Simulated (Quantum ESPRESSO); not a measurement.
# Collinear magnetic orders of MnSb with Quantum ESPRESSO, part 2 of 2

Does MnSb prefer parallel or opposed moments, or none?

Quantum ESPRESSO 7.5; LDA; plane waves with GBRV 1.5 LDA potentials, no spin-orbit coupling.

So far, absolute magnetization (μB): step 2 (start 1: ferro ++) 7.21; step 3 (antiferromagnetic, Kohn–Sham states 39, start moments [3.5 …) 6.92.

The database entry behind the starting cell differs from later determinations by our own check (a about 0.5 % long), so it need not match the best structure at ambient conditions.

## Step 4: Start 3: antiferro q=(0,1/2,0) +−−+

This order needs a doubled cell of 8 atoms. The wavevector q is in fractions of the reciprocal vectors of the crystal's primitive cell, as the cells of these inputs are built from it; moments change sign between cells as cos(2π q·R).

File pw.in:

```
&CONTROL
  calculation = 'scf'
  prefix = 'pwscf'
  outdir = './tmp'
  pseudo_dir = './pseudo'
  disk_io = 'nowf'
/
&SYSTEM
  ibrav = 0
  nat = 8
  ntyp = 3
  ecutwfc = 40
  ecutrho = 280
  nbnd = 74
  occupations = 'smearing'
  smearing = 'fd'
  degauss = 0.00734986
  nspin = 2
  starting_magnetization(1) = 0.2333
  starting_magnetization(2) = -0.2333
  starting_magnetization(3) = 0
/
&ELECTRONS
  conv_thr = 1.6d-08
  electron_maxstep = 150
  mixing_beta = 0.3
/
ATOMIC_SPECIES
Mn1    54.9380 mn_lda_v1.5.uspp.F.UPF
Mn2    54.9380 mn_lda_v1.5.uspp.F.UPF
Sb    121.7600 sb_lda_v1.4.uspp.F.UPF
CELL_PARAMETERS angstrom
   4.1500000000    0.0000000000    0.0000000000
  -4.1500000000    7.1880108514    0.0000000000
   0.0000000000    0.0000000000    5.7800000000
ATOMIC_POSITIONS crystal
Mn1     0.0000000000    0.0000000000    0.0000000000
Mn2     0.0000000000    0.5000000000    0.0000000000
Mn2     0.0000000000    0.0000000000    0.5000000000
Mn1     0.0000000000    0.5000000000    0.5000000000
Sb      0.3333333333    0.3333333334    0.2500000000
Sb      0.3333333333    0.8333333333    0.2500000000
Sb      0.6666666667    0.1666666666    0.7500000000
Sb      0.6666666667    0.6666666666    0.7500000000
K_POINTS automatic
8 4 8 0 0 0
```

Run with:

```sh
$ OMP_NUM_THREADS=1 mpirun -n 4 pw.x -nk 4 -in pw.in > pw.out
```

The log of the run:

```text
     [... lines left out ...]
Program PWSCF v.7.5 starts
     [... lines left out ...]
     number of atoms/cell      =            8
     [... lines left out ...]
     number of electrons       =       120.00
     number of Kohn-Sham states=           74
     kinetic-energy cutoff     =      40.0000  Ry
     charge density cutoff     =     280.0000  Ry
     scf convergence threshold =      1.6E-08
     [... lines left out ...]
      8 Sym. Ops., with inversion, found ( 4 have fractional translation)
     [... lines left out ...]
     number of k points=    65  Fermi-Dirac smearing, width (Ry)=  0.0073
     [... lines left out ...]
     iteration # 15     ecut=    40.00 Ry     beta= 0.30
     [... lines left out ...]
     Magnetic moment per site  (integrated on atomic sphere of radius R)
     atom   1 (R=0.278)  charge= 13.7400  magn=  3.2659
     atom   2 (R=0.278)  charge= 13.7401  magn= -3.2657
     atom   3 (R=0.278)  charge= 13.7401  magn= -3.2657
     atom   4 (R=0.278)  charge= 13.7400  magn=  3.2659
     atom   5 (R=0.278)  charge= 12.4994  magn= -0.0000
     atom   6 (R=0.278)  charge= 12.4994  magn= -0.0000
     atom   7 (R=0.278)  charge= 12.4994  magn= -0.0000
     atom   8 (R=0.278)  charge= 12.4994  magn= -0.0000
     [... lines left out ...]
     the Fermi energy is    11.7072 ev
!    total energy              =   -1582.88591040 Ry
     estimated scf accuracy    <          3.6E-09 Ry
     smearing contrib. (-TS)   =      -0.01702552 Ry
     [... lines left out ...]
     total magnetization       =     0.00 Bohr mag/cell
     absolute magnetization    =    14.12 Bohr mag/cell
     convergence has been achieved in  15 iterations
```

Wall time 4.3 min (4 MPI ranks of Intel Xeon Platinum 8375C at 2.90GHz (Ice Lake), shared host); peak memory 1.5 GiB; 17 min of CPU time.

Spin moment in the atom's sphere by atom:

```
atom  spin moment in the atom's sphere (μB)
 Mn1                                   3.27
 Mn2                                  -3.27
 Mn3                                  -3.27
 Mn4                                   3.27
 Sb5                                   0.00
 Sb6                                   0.00
 Sb7                                   0.00
 Sb8                                   0.00
```

This step gave:

| Item | Value |
| --- | --- |
| smearing term TS | 0.2316 eV |
| magnetization | 0 μB |
| absolute magnetization | 14.12 μB |
| final state | antiferromagnetic |

## Step 5: Start 4: no spin polarisation

File pw.in:

```
&CONTROL
  calculation = 'scf'
  prefix = 'pwscf'
  outdir = './tmp'
  pseudo_dir = './pseudo'
  disk_io = 'nowf'
/
&SYSTEM
  ibrav = 0
  nat = 4
  ntyp = 2
  ecutwfc = 40
  ecutrho = 280
  nbnd = 39
  occupations = 'smearing'
  smearing = 'fd'
  degauss = 0.00734986
/
&ELECTRONS
  conv_thr = 8d-09
  electron_maxstep = 150
  mixing_beta = 0.3
/
ATOMIC_SPECIES
Mn     54.9380 mn_lda_v1.5.uspp.F.UPF
Sb    121.7600 sb_lda_v1.4.uspp.F.UPF
CELL_PARAMETERS angstrom
   4.1500000000    0.0000000000    0.0000000000
  -2.0750000000    3.5940054257    0.0000000000
   0.0000000000    0.0000000000    5.7800000000
ATOMIC_POSITIONS crystal
Mn      0.0000000000    0.0000000000    0.0000000000
Mn      0.0000000000    0.0000000000    0.5000000000
Sb      0.3333333333    0.6666666667    0.2500000000
Sb      0.6666666667    0.3333333333    0.7500000000
K_POINTS automatic
8 8 8 0 0 0
```

The log of the run:

```text
     [... lines left out ...]
Program PWSCF v.7.5 starts
     [... lines left out ...]
     number of atoms/cell      =            4
     [... lines left out ...]
     number of electrons       =        60.00
     number of Kohn-Sham states=           39
     kinetic-energy cutoff     =      40.0000  Ry
     charge density cutoff     =     280.0000  Ry
     scf convergence threshold =      8.0E-09
     [... lines left out ...]
     24 Sym. Ops., with inversion, found (12 have fractional translation)
     [... lines left out ...]
     number of k points=    50  Fermi-Dirac smearing, width (Ry)=  0.0073
     [... lines left out ...]
     iteration # 12     ecut=    40.00 Ry     beta= 0.30
     [... lines left out ...]
     the Fermi energy is    11.2926 ev
!    total energy              =    -791.35012962 Ry
     estimated scf accuracy    <          3.3E-09 Ry
     smearing contrib. (-TS)   =      -0.02503750 Ry
     [... lines left out ...]
     convergence has been achieved in  12 iterations
```

Wall time 17 s (4 MPI ranks); peak memory 0.5 GiB.

This step gave:

```yaml
smearing_term_ts: 0.3407 eV
final_state: non-magnetic (no spin polarisation)
```

## Step 6: The states side by side

An order is kept where moments of 0.15 μB or more survive with the typed signs; meshes match where a doubled cell samples the same k points as the first cell.

Orders:

```
                     start        final state  typed order kept  energy over the lowest (meV a seeded atom)  largest site moment (μB)  net moment (μB a cell of the first run)  mesh matched  CPU time (s)
                  ferro ++      ferromagnetic               yes                                           0                     3.294                                    6.498           yes         154.4
              antiferro +-  antiferromagnetic               yes                                       97.75                     3.218                                        0           yes         180.4
antiferro q=(0,1/2,0) +--+  antiferromagnetic               yes                                         104                     3.266                                        0           yes          1030
      no spin polarisation       non-magnetic                 -                                       735.5                         0                                        0           yes         68.53
```

## Step 7: Couplings from the energies

E = −Σ J e·e over ordered pairs of unit vectors, so each pair counts twice. As many shells are taken as there are differences of energy, so the couplings are solved for and no residual tests the model; further shells are folded in, and shells whose pairs keep their relative signs in all orders cancel and are not probed. Couplings from the energies:

```
 pair  distance (Å)  neighbours an atom  J (meV)
Mn-Mn          2.89                   2    24.44
Mn-Mn          4.15                   6    0.779
```

## Step 8: Results

- lowest state found: ferromagnetic (from ferro ++)
- largest site moment: 3.29 μB
- next state with moments: antiferromagnetic, 97.7 meV a seeded atom higher
- state without moments: 735 meV a seeded atom higher
- J of the weightiest shell (Mn-Mn, 2.89 Å; E = −Σ J e·e, ordered pairs): 24.4 meV

What this shows: Forming the moments gains more than four times the spread of the orders, as local moments do. The largest moment changes by 2.3 % between the kept orders, as for well localised moments. Only these 4 starts were compared; other wavevectors, canted and longer-period orders were not. Energies are free energies at an electronic temperature of 1160 K, which lowers moments and differences where the moments are itinerant.

[Logs and program files are shortened in this print: banners, set-up blocks, solver, clock and traceback lines can be left out without a mark of their own.]

[Logs are printed without paths, hosts, clocks, repeated set-up lines and the standing remarks that a program may print on its own settings, such as how far it seeks lower states.]

[Hosts, paths, dates, database ids (printed as entryN), source tags and the programs' standing remarks are cut or masked in the printed files.]

[Where a cell is said to come from a database of computed structures, the database is the Materials Project.]
